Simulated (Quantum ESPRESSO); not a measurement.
# Strain and the band edges of RbBr

What does a small strain do to the gap and valleys of RbBr? The cell was relaxed beforehand at this level; its volume lies 11.2 % under that of the starting entry.

Program: Quantum ESPRESSO 7.5. Level of theory: DFT LDA, scalar-relativistic, plane waves, PseudoDojo stringent norm-conserving pseudopotentials. Results are calculated unless marked as measured.

**1. The structure**

Symmetry: Pm-3m, No. 221, cubic system. Conventional cell: a = 3.966 Å, b = 3.966 Å, c = 3.966 Å, α = 90.00°, β = 90.00°, γ = 90.00°. Nearest to Rb lie 8 Br at 3.44 Å. Nearest to Br lie 8 Rb at 3.44 Å. Farther neighbours and most contacts between anions are not listed.

**2. Ground state**

The self-consistent density of the unstrained cell, on which its band runs build.

scf.in

```
 &control
    calculation='scf',
    prefix='x',
    outdir='./tmp',
    pseudo_dir='./pseudo',
    tprnfor=.true.,
    tstress=.true.,
 /
 &system
    ibrav=0,
    nat=2,
    ntyp=2,
    ecutwfc=76.0,
    occupations='fixed',
    nbnd=15,
 /
 &electrons
    conv_thr=1.0d-12,
    mixing_beta=0.7,
    electron_maxstep=100,
 /
ATOMIC_SPECIES
 Rb     85.4678  Rb.upf
 Br     79.9040  Br.upf
CELL_PARAMETERS angstrom
     3.966479231    0.000000000    0.000000000
     0.000000000    3.966479231    0.000000000
     0.000000000    0.000000000    3.966479231
ATOMIC_POSITIONS crystal
 Rb     0.000000000   0.000000000   0.000000000
 Br     0.500000000   0.500000000   0.500000000
K_POINTS automatic
 6 6 6 0 0 0
```

Command:

```sh
OMP_NUM_THREADS=1 mpirun -n 4 pw.x -nk 4 -in scf.in > scf.out
```

What it wrote:

```text
Program PWSCF v.7.5

     This program is part of the open-source Quantum ESPRESSO suite
     for quantum simulation of materials; please cite
         "P. Giannozzi et al., J. Phys.:Condens. Matter 21 395502 (2009);
         "P. Giannozzi et al., J. Phys.:Condens. Matter 29 465901 (2017);
         "P. Giannozzi et al., J. Chem. Phys. 152 154105 (2020);
     in publications or presentations arising from this work. More details at

     Message from routine setup:
[...]
Total force =     0.000000     Total SCF correction =     0.000000

     Computing stress (Cartesian axis) and pressure

          total   stress  (Ry/bohr**3)                   (kbar)     P=        0.02
   0.00000013   0.00000000   0.00000000            0.02        0.00        0.00
   0.00000000   0.00000013   0.00000000            0.00        0.02        0.00
   0.00000000   0.00000000   0.00000013            0.00        0.00        0.02

     Writing all to output data dir ./tmp/x.save/ :
     XML data file, charge density, pseudopotentials, collected wavefunctions

   JOB DONE.
[key lines of the parts left out:]
!    total energy              =    -334.37081639 Ry
convergence has been achieved in  11 iterations
```

The job ended after 8 s (4 MPI ranks of Arm Neoverse V1, shared host; peak memory 0.08 GiB).

This step gave:

* free energy: -4549.3467 eV
* energy per atom: -2274.6734 eV
* volume per atom: 31.20 Å³
* pressure: 0.002 GPa
* gap on the ground-state mesh: 4.113 eV

At this level the gap is 4.11 eV on the k-mesh of the self-consistent run, which can miss the band edges.

**3. Curvature at the band edges**

Central differences along 13 directions give the curvature at each extremum. Two step lengths are used, which the caption names.

bands.in

```
 &control
  verbosity = 'high'
    calculation='bands',
    prefix='x',
    outdir='./tmp',
    pseudo_dir='./pseudo',
 /
 &system
  nbnd = 21
    ibrav=0,
    nat=2,
    ntyp=2,
    ecutwfc=76.0,
    occupations='fixed',
 /
 &electrons
  diago_full_acc = .true.
  diago_thr_init = 1.0d-9
    conv_thr=1.0d-12,
    mixing_beta=0.7,
    electron_maxstep=100,
 /
ATOMIC_SPECIES
 Rb     85.4678  Rb.upf
 Br     79.9040  Br.upf
CELL_PARAMETERS angstrom
     3.966479231    0.000000000    0.000000000
     0.000000000    3.966479231    0.000000000
     0.000000000    0.000000000    3.966479231
ATOMIC_POSITIONS crystal
 Rb     0.000000000   0.000000000   0.000000000
 Br     0.500000000   0.500000000   0.500000000
K_POINTS crystal
 212
   0.000000000  0.000000000  0.000000000 1
   0.005050278  0.000000000  0.000000000 1
   0.000000000  0.005050278  0.000000000 1
   0.000000000  0.000000000  0.005050278 1
   0.003571086  0.003571086  0.000000000 1
   0.003571086 -0.003571086  0.000000000 1
   0.003571086  0.000000000  0.003571086 1
   0.003571086  0.000000000 -0.003571086 1
      [... 204 more points cut here ...]
```

Command:

```sh
OMP_NUM_THREADS=1 mpirun -n 4 pw.x -nk 4 -in bands.in > bands.out
```

What it wrote:

```text
[banner, memory and clock lines left out]
Program PWSCF v.7.5

     Atomic positions and unit cell read from directory:
     ./tmp/x.save/

     Message from routine setup:
     using ibrav=0 with symmetry is DISCOURAGED, use correct ibrav instead

     G-vector sticks info

     bravais-lattice index     =            0
     lattice parameter (alat)  =       7.4956  a.u.
     unit-cell volume          =     421.1261 (a.u.)^3
     number of atoms/cell      =            2
     number of atomic types    =            2
     number of electrons       =        26.00
[...]
14.8136  14.8136  14.8139  17.7085  17.7112

          k = 0.0000 0.0051 0.0000 (  4729 PWs)   bands (ev):

[...]
14.8136  14.8136  14.8139  17.7085  17.7112

          k = 0.0000 0.0000 0.0051 (  4729 PWs)   bands (ev):

[...]
14.8136  14.8136  14.8139  17.7085  17.7112

     [... levels at further points cut ...]
          k = 0.0109-0.0109-0.0109 (  4719 PWs)   bands (ev):

   -54.1064 -54.1064 -54.1064 -54.1047 -54.1047 -20.2246  -8.2389  -4.1781
    -4.1781  -4.1768   4.5075   4.5127   4.5127   8.7952   9.8275   9.8275
    14.8083  14.8083  14.8216  17.6977  17.6977

     XML data file, pseudopotentials, collected wavefunctions
```

Wall time 44 s (4 MPI ranks); peak memory 0.08 GiB.

Numbers from this step:

```yaml
gap: 4.113 eV
least_direct_gap_at_the_extrema: 4.268 eV
```

Principal masses from central differences at 0.008 and 0.03 1/Å; none where several bands meet, where no mass tensor could be fitted or where the gap at the point is too small for a parabola; 0.04 and 0.08 1/Å away from Γ, extrapolated to zero step, since the plane-wave count jumps with k. Band extrema:

```
      band  point  k1   k2   k3  valleys in the zone  degeneracy  E - E_VBM (eV)  direct gap there (eV)  m1 (m_e)  m2 (m_e)  m3 (m_e)  DOS mass of one valley (m_e)  conductivity mass (m_e)  non-parabolicity (1/eV)
conduction      Γ   0    0    0                    1           1           4.113                  4.268     0.283     0.283     0.283                         0.283                    0.283                        -
conduction      M   0  0.5  0.5                    3           1           5.027                  5.027     0.411       0.5       0.5                         0.468                    0.466                        -
   valence      M   0  0.5  0.5                    3           1               0                  5.027     0.404      2.89      2.89                           1.5                    0.946                        -
   valence      Γ   0    0    0                    1           3         -0.1551                  4.268         -         -         -                             -                        -                        -
```

The refined gap is 4.113 eV, within a few meV of the value on the ground-state mesh.

**4. Ground state of the strained cell: uniform, +1 %**

Uniform scaling of the cell gives the volume potentials and the stiffness against it.

The cell differs from the one that the last finished run ended in (a 3.966 → 4.006 Å, b 3.966 → 4.006 Å, c 3.966 → 4.006 Å).

scf.in, as its differences from that of step 2:

```diff
@@ -17,3 +17,3 @@
  &electrons
-    conv_thr=1.0d-12,
+    conv_thr=1.0d-10,
     mixing_beta=0.7,
@@ -25,5 +25,5 @@
 CELL_PARAMETERS angstrom
-     3.966479231    0.000000000    0.000000000
-     0.000000000    3.966479231    0.000000000
-     0.000000000    0.000000000    3.966479231
+     4.006144023    0.000000000    0.000000000
+     0.000000000    4.006144023    0.000000000
+     0.000000000    0.000000000    4.006144023
 ATOMIC_POSITIONS crystal
@@ -32,2 +32,2 @@
 K_POINTS automatic
- 6 6 6 0 0 0
+ 4 4 4 0 0 0
```

Command:

```sh
OMP_NUM_THREADS=1 mpirun -n 4 pw.x -nk 4 -in scf.in > scf.out
```

What it wrote:

```text
[banner, memory and clock lines left out]
Program PWSCF v.7.5

     Message from routine setup:
     using ibrav=0 with symmetry is DISCOURAGED, use correct ibrav instead

     G-vector sticks info

     bravais-lattice index     =            0
     lattice parameter (alat)  =       7.5705  a.u.
     unit-cell volume          =     433.8866 (a.u.)^3
     number of atoms/cell      =            2
     number of atomic types    =            2
     number of electrons       =        26.00
[...]
atom    2 type  2   force =     0.00000000    0.00000000    0.00000000

     Total force =     0.000000     Total SCF correction =     0.000000

     Computing stress (Cartesian axis) and pressure

          total   stress  (Ry/bohr**3)                   (kbar)     P=       -5.94
  -0.00004041   0.00000000   0.00000000           -5.94        0.00        0.00
   0.00000000  -0.00004041   0.00000000            0.00       -5.94        0.00
   0.00000000   0.00000000  -0.00004041            0.00        0.00       -5.94

     XML data file, charge density, pseudopotentials, collected wavefunctions
[key lines of the parts left out:]
!    total energy              =    -334.37023287 Ry
convergence has been achieved in   9 iterations
```

Run time: 4.7 s. Hardware: 4 MPI ranks; peak memory 0.25 GiB.

A gap read on the k-mesh alone can miss the band edges.

**5. Strained cell: uniform, +1 %**

The levels at the band extrema in this cell.

bands.in

```
 &control
  verbosity = 'high'
    calculation='bands',
    prefix='x',
    outdir='./tmp',
    pseudo_dir='./pseudo',
 /
 &system
  nbnd = 19
    ibrav=0,
    nat=2,
    ntyp=2,
    ecutwfc=76.0,
    occupations='fixed',
 /
 &electrons
  diago_full_acc = .true.
  diago_thr_init = 1.0d-9
    conv_thr=1.0d-10,
    mixing_beta=0.7,
    electron_maxstep=100,
 /
ATOMIC_SPECIES
 Rb     85.4678  Rb.upf
 Br     79.9040  Br.upf
CELL_PARAMETERS angstrom
     4.006144023    0.000000000    0.000000000
     0.000000000    4.006144023    0.000000000
     0.000000000    0.000000000    4.006144023
ATOMIC_POSITIONS crystal
 Rb     0.000000000   0.000000000   0.000000000
 Br     0.500000000   0.500000000   0.500000000
K_POINTS crystal
 4
   0.000000000  0.000000000  0.000000000 1
   0.000000000  0.500000000  0.500000000 1
   0.500000000  0.000000000  0.500000000 1
   0.500000000  0.500000000  0.000000000 1
```

Command:

```sh
OMP_NUM_THREADS=1 mpirun -n 4 pw.x -nk 4 -in bands.in > bands.out
```

What it wrote:

```text
[banner, memory and clock lines left out]
Program PWSCF v.7.5

     Atomic positions and unit cell read from directory:
     ./tmp/x.save/

     Message from routine setup:
     using ibrav=0 with symmetry is DISCOURAGED, use correct ibrav instead

     G-vector sticks info

     bravais-lattice index     =            0
     lattice parameter (alat)  =       7.5705  a.u.
     unit-cell volume          =     433.8866 (a.u.)^3
     number of atoms/cell      =            2
     number of atomic types    =            2
     number of electrons       =        26.00
[...]
14.4222  14.4222  14.4222

          k = 0.0000 0.5000 0.5000 (  4812 PWs)   bands (ev):

   -54.3875 -54.3875 -54.3875 -54.3859 -54.3859 -20.5074  -8.2485  -4.9608
[...]
12.2094  15.5010  15.5010

          k = 0.5000 0.0000 0.5000 (  4812 PWs)   bands (ev):

[...]
12.2094  15.5010  15.5010

          k = 0.5000 0.5000 0.0000 (  4812 PWs)   bands (ev):

   -54.3875 -54.3875 -54.3875 -54.3859 -54.3859 -20.5074  -8.2485  -4.9608
    -4.9608  -4.4089   3.1875   3.1875   4.3620   9.3793  10.3953  12.2094
    12.2094  15.5010  15.5010

     XML data file, pseudopotentials, collected wavefunctions
```

The job ended after 1.5 s (4 MPI ranks; peak memory 0.25 GiB).

From the highest filled level of the list; bands 1 to 13 are filled. Levels at the listed points:

```
 k1   k2   k3  band 11 (eV)  band 12 (eV)  band 13 (eV)  band 14 (eV)  band 15 (eV)  band 16 (eV)
  0    0    0       -0.1575       -0.1575       -0.1575         3.988         5.195         5.195
  0  0.5  0.5        -1.175        -1.175             0         5.017         6.033         7.847
0.5    0  0.5        -1.175        -1.175             0         5.017         6.033         7.847
0.5  0.5    0        -1.175        -1.175             0         5.017         6.033         7.847
```

**6. Ground state of the strained cell: uniform, -1 %**

The same strain reversed: the difference of the two runs gives the linear term.

The cell differs from the one that the last finished run ended in (a 4.006 → 3.927 Å, b 4.006 → 3.927 Å, c 4.006 → 3.927 Å).

scf.in, as its differences from that of step 4:

```diff
@@ -25,5 +25,5 @@
 CELL_PARAMETERS angstrom
-     4.006144023    0.000000000    0.000000000
-     0.000000000    4.006144023    0.000000000
-     0.000000000    0.000000000    4.006144023
+     3.926814439    0.000000000    0.000000000
+     0.000000000    3.926814439    0.000000000
+     0.000000000    0.000000000    3.926814439
 ATOMIC_POSITIONS crystal
```

Command:

```sh
OMP_NUM_THREADS=1 mpirun -n 4 pw.x -nk 4 -in scf.in > scf.out
```

What it wrote:

```text
[banner, memory and clock lines left out]
Program PWSCF v.7.5

     Message from routine setup:
     using ibrav=0 with symmetry is DISCOURAGED, use correct ibrav instead

     G-vector sticks info

     bravais-lattice index     =            0
     lattice parameter (alat)  =       7.4206  a.u.
     unit-cell volume          =     408.6182 (a.u.)^3
     number of atoms/cell      =            2
     number of atomic types    =            2
     number of electrons       =        26.00
[...]
atom    2 type  2   force =     0.00000000    0.00000000    0.00000000

     Total force =     0.000000     Total SCF correction =     0.000000

     Computing stress (Cartesian axis) and pressure

          total   stress  (Ry/bohr**3)                   (kbar)     P=        7.84
   0.00005329   0.00000000   0.00000000            7.84        0.00        0.00
   0.00000000   0.00005329   0.00000000            0.00        7.84        0.00
   0.00000000   0.00000000   0.00005329            0.00        0.00        7.84

     XML data file, charge density, pseudopotentials, collected wavefunctions
[key lines of the parts left out:]
!    total energy              =    -334.37012878 Ry
convergence has been achieved in   8 iterations
```

Run time: 4.4 s. Hardware: 4 MPI ranks; peak memory 0.25 GiB.

The run ends at a pressure of 0.78 GPa.

**7. Strained cell: uniform, -1 %**

bands.in, as its differences from that of step 5:

```diff
@@ -26,5 +26,5 @@
 CELL_PARAMETERS angstrom
-     4.006144023    0.000000000    0.000000000
-     0.000000000    4.006144023    0.000000000
-     0.000000000    0.000000000    4.006144023
+     3.926814439    0.000000000    0.000000000
+     0.000000000    3.926814439    0.000000000
+     0.000000000    0.000000000    3.926814439
 ATOMIC_POSITIONS crystal
```

Command:

```sh
OMP_NUM_THREADS=1 mpirun -n 4 pw.x -nk 4 -in bands.in > bands.out
```

What it wrote:

```text
[banner, memory and clock lines left out]
Program PWSCF v.7.5

     Atomic positions and unit cell read from directory:
     ./tmp/x.save/

     Message from routine setup:
     using ibrav=0 with symmetry is DISCOURAGED, use correct ibrav instead

     G-vector sticks info

     bravais-lattice index     =            0
     lattice parameter (alat)  =       7.4206  a.u.
     unit-cell volume          =     408.6182 (a.u.)^3
     number of atoms/cell      =            2
     number of atomic types    =            2
     number of electrons       =        26.00
[...]
15.2182  15.2182  15.2182

          k = 0.0000 0.5000 0.5000 (  4540 PWs)   bands (ev):

   -53.7944 -53.7944 -53.7944 -53.7926 -53.7925 -19.7975  -7.6909  -4.3417
[...]
12.8754  16.6469  16.6469

          k = 0.5000 0.0000 0.5000 (  4540 PWs)   bands (ev):

[...]
12.8754  16.6469  16.6469

          k = 0.5000 0.5000 0.0000 (  4540 PWs)   bands (ev):

   -53.7944 -53.7944 -53.7944 -53.7926 -53.7925 -19.7975  -7.6909  -4.3417
    -4.3417  -3.6752   3.7677   3.7677   5.0025  10.0268  11.0848  12.8754
    12.8754  16.6469  16.6469

     XML data file, pseudopotentials, collected wavefunctions
```

Elapsed: 1.5 s, on 4 MPI ranks; peak memory 0.25 GiB; 5.8 s of CPU time.

From the highest filled level of the list; bands 1 to 13 are filled. Levels at the listed points:

```
 k1   k2   k3  band 11 (eV)  band 12 (eV)  band 13 (eV)  band 14 (eV)  band 15 (eV)  band 16 (eV)
  0    0    0       -0.1522       -0.1522       -0.1522         4.239         5.092         5.092
  0  0.5  0.5        -1.235        -1.235             0         5.024         6.082         7.873
0.5    0  0.5        -1.235        -1.235             0         5.024         6.082         7.873
0.5  0.5    0        -1.235        -1.235             0         5.024         6.082         7.873
```

**8. Ground state of the strained cell: along z, +1 %**

A stretch along z lowers the symmetry: it can split degenerate edges and shift valleys on the z axis against those on x and y.

The cell differs from the one that the last finished run ended in (a 3.927 → 3.966 Å, b 3.927 → 3.966 Å, c 3.927 → 4.006 Å).

scf.in, as its differences from that of step 6:

```diff
@@ -25,5 +25,5 @@
 CELL_PARAMETERS angstrom
-     3.926814439    0.000000000    0.000000000
-     0.000000000    3.926814439    0.000000000
-     0.000000000    0.000000000    3.926814439
+     3.966479231    0.000000000    0.000000000
+     0.000000000    3.966479231    0.000000000
+     0.000000000    0.000000000    4.006144023
 ATOMIC_POSITIONS crystal
```

Command:

```sh
OMP_NUM_THREADS=1 mpirun -n 4 pw.x -nk 4 -in scf.in > scf.out
```

What it wrote:

```text
[banner, memory and clock lines left out]
Program PWSCF v.7.5

     Message from routine setup:
     using ibrav=0 with symmetry is DISCOURAGED, use correct ibrav instead

     G-vector sticks info

     bravais-lattice index     =            0
     lattice parameter (alat)  =       7.4956  a.u.
     unit-cell volume          =     425.3374 (a.u.)^3
     number of atoms/cell      =            2
     number of atomic types    =            2
     number of electrons       =        26.00
[...]
atom    2 type  2   force =     0.00000000    0.00000000    0.00000000

     Total force =     0.000000     Total SCF correction =     0.000000

     Computing stress (Cartesian axis) and pressure

          total   stress  (Ry/bohr**3)                   (kbar)     P=       -1.82
  -0.00000487   0.00000000   0.00000000           -0.72        0.00        0.00
   0.00000000  -0.00000487   0.00000000            0.00       -0.72        0.00
   0.00000000   0.00000000  -0.00002733            0.00        0.00       -4.02

     XML data file, charge density, pseudopotentials, collected wavefunctions
[key lines of the parts left out:]
!    total energy              =    -334.37042480 Ry
convergence has been achieved in   8 iterations
```

Wall time 6.5 s (4 MPI ranks); peak memory 0.25 GiB; 26 s of CPU time.

The run ends at a pressure of -0.18 GPa.

**9. Strained cell: along z, +1 %**

bands.in, as its differences from that of step 7:

```diff
@@ -26,5 +26,5 @@
 CELL_PARAMETERS angstrom
-     3.926814439    0.000000000    0.000000000
-     0.000000000    3.926814439    0.000000000
-     0.000000000    0.000000000    3.926814439
+     3.966479231    0.000000000    0.000000000
+     0.000000000    3.966479231    0.000000000
+     0.000000000    0.000000000    4.006144023
 ATOMIC_POSITIONS crystal
```

Command:

```sh
OMP_NUM_THREADS=1 mpirun -n 4 pw.x -nk 4 -in bands.in > bands.out
```

What it wrote:

```text
[banner, memory and clock lines left out]
Program PWSCF v.7.5

     Atomic positions and unit cell read from directory:
     ./tmp/x.save/

     Message from routine setup:
     using ibrav=0 with symmetry is DISCOURAGED, use correct ibrav instead

     G-vector sticks info

     bravais-lattice index     =            0
     lattice parameter (alat)  =       7.4956  a.u.
     unit-cell volume          =     425.3374 (a.u.)^3
     number of atoms/cell      =            2
     number of atomic types    =            2
     number of electrons       =        26.00
[...]
14.6497  14.6497  14.7475

          k = 0.0000 0.5000 0.4950 (  4748 PWs)   bands (ev):

   -54.1959 -54.1959 -54.1951 -54.1933 -54.1917 -20.2772  -8.0711  -4.7700
[...]
12.4804  15.8514  15.8768

          k = 0.5000 0.0000 0.4950 (  4748 PWs)   bands (ev):

[...]
12.4804  15.8514  15.8768

          k = 0.5000 0.5000 0.0000 (  4748 PWs)   bands (ev):

   -54.1959 -54.1959 -54.1951 -54.1933 -54.1916 -20.2739  -8.0596  -4.7621
    -4.7621  -4.1745   3.3710   3.3710   4.5369   9.6041  10.5632  12.3547
    12.3547  15.8923  15.8923

     XML data file, pseudopotentials, collected wavefunctions
```

It took 1.5 s on 4 MPI ranks; peak memory 0.25 GiB; 5.8 s of CPU time.

From the highest filled level of the list; bands 1 to 13 are filled. Levels at the listed points:

```
 k1   k2   k3  band 11 (eV)  band 12 (eV)  band 13 (eV)  band 14 (eV)  band 15 (eV)  band 16 (eV)
  0    0    0       -0.2103       -0.1544       -0.1544          4.05         5.126         5.167
  0  0.5  0.5        -1.226        -1.196             0         4.997         6.061         7.859
0.5    0  0.5        -1.226        -1.196             0         4.997         6.061         7.859
0.5  0.5    0        -1.216        -1.216       -0.0498         5.017         5.976         7.768
```

[end of part 1 of 2]

[Launcher and loader lines and one remark on files are left out of these logs.]

[Logs are printed without paths, hosts, clocks, repeated set-up lines and the standing remarks that a program may print on its own settings, such as how far it seeks lower states.]

[Hosts, paths, dates, database ids (printed as entryN), source tags and the programs' standing remarks are cut or masked in the printed files.]
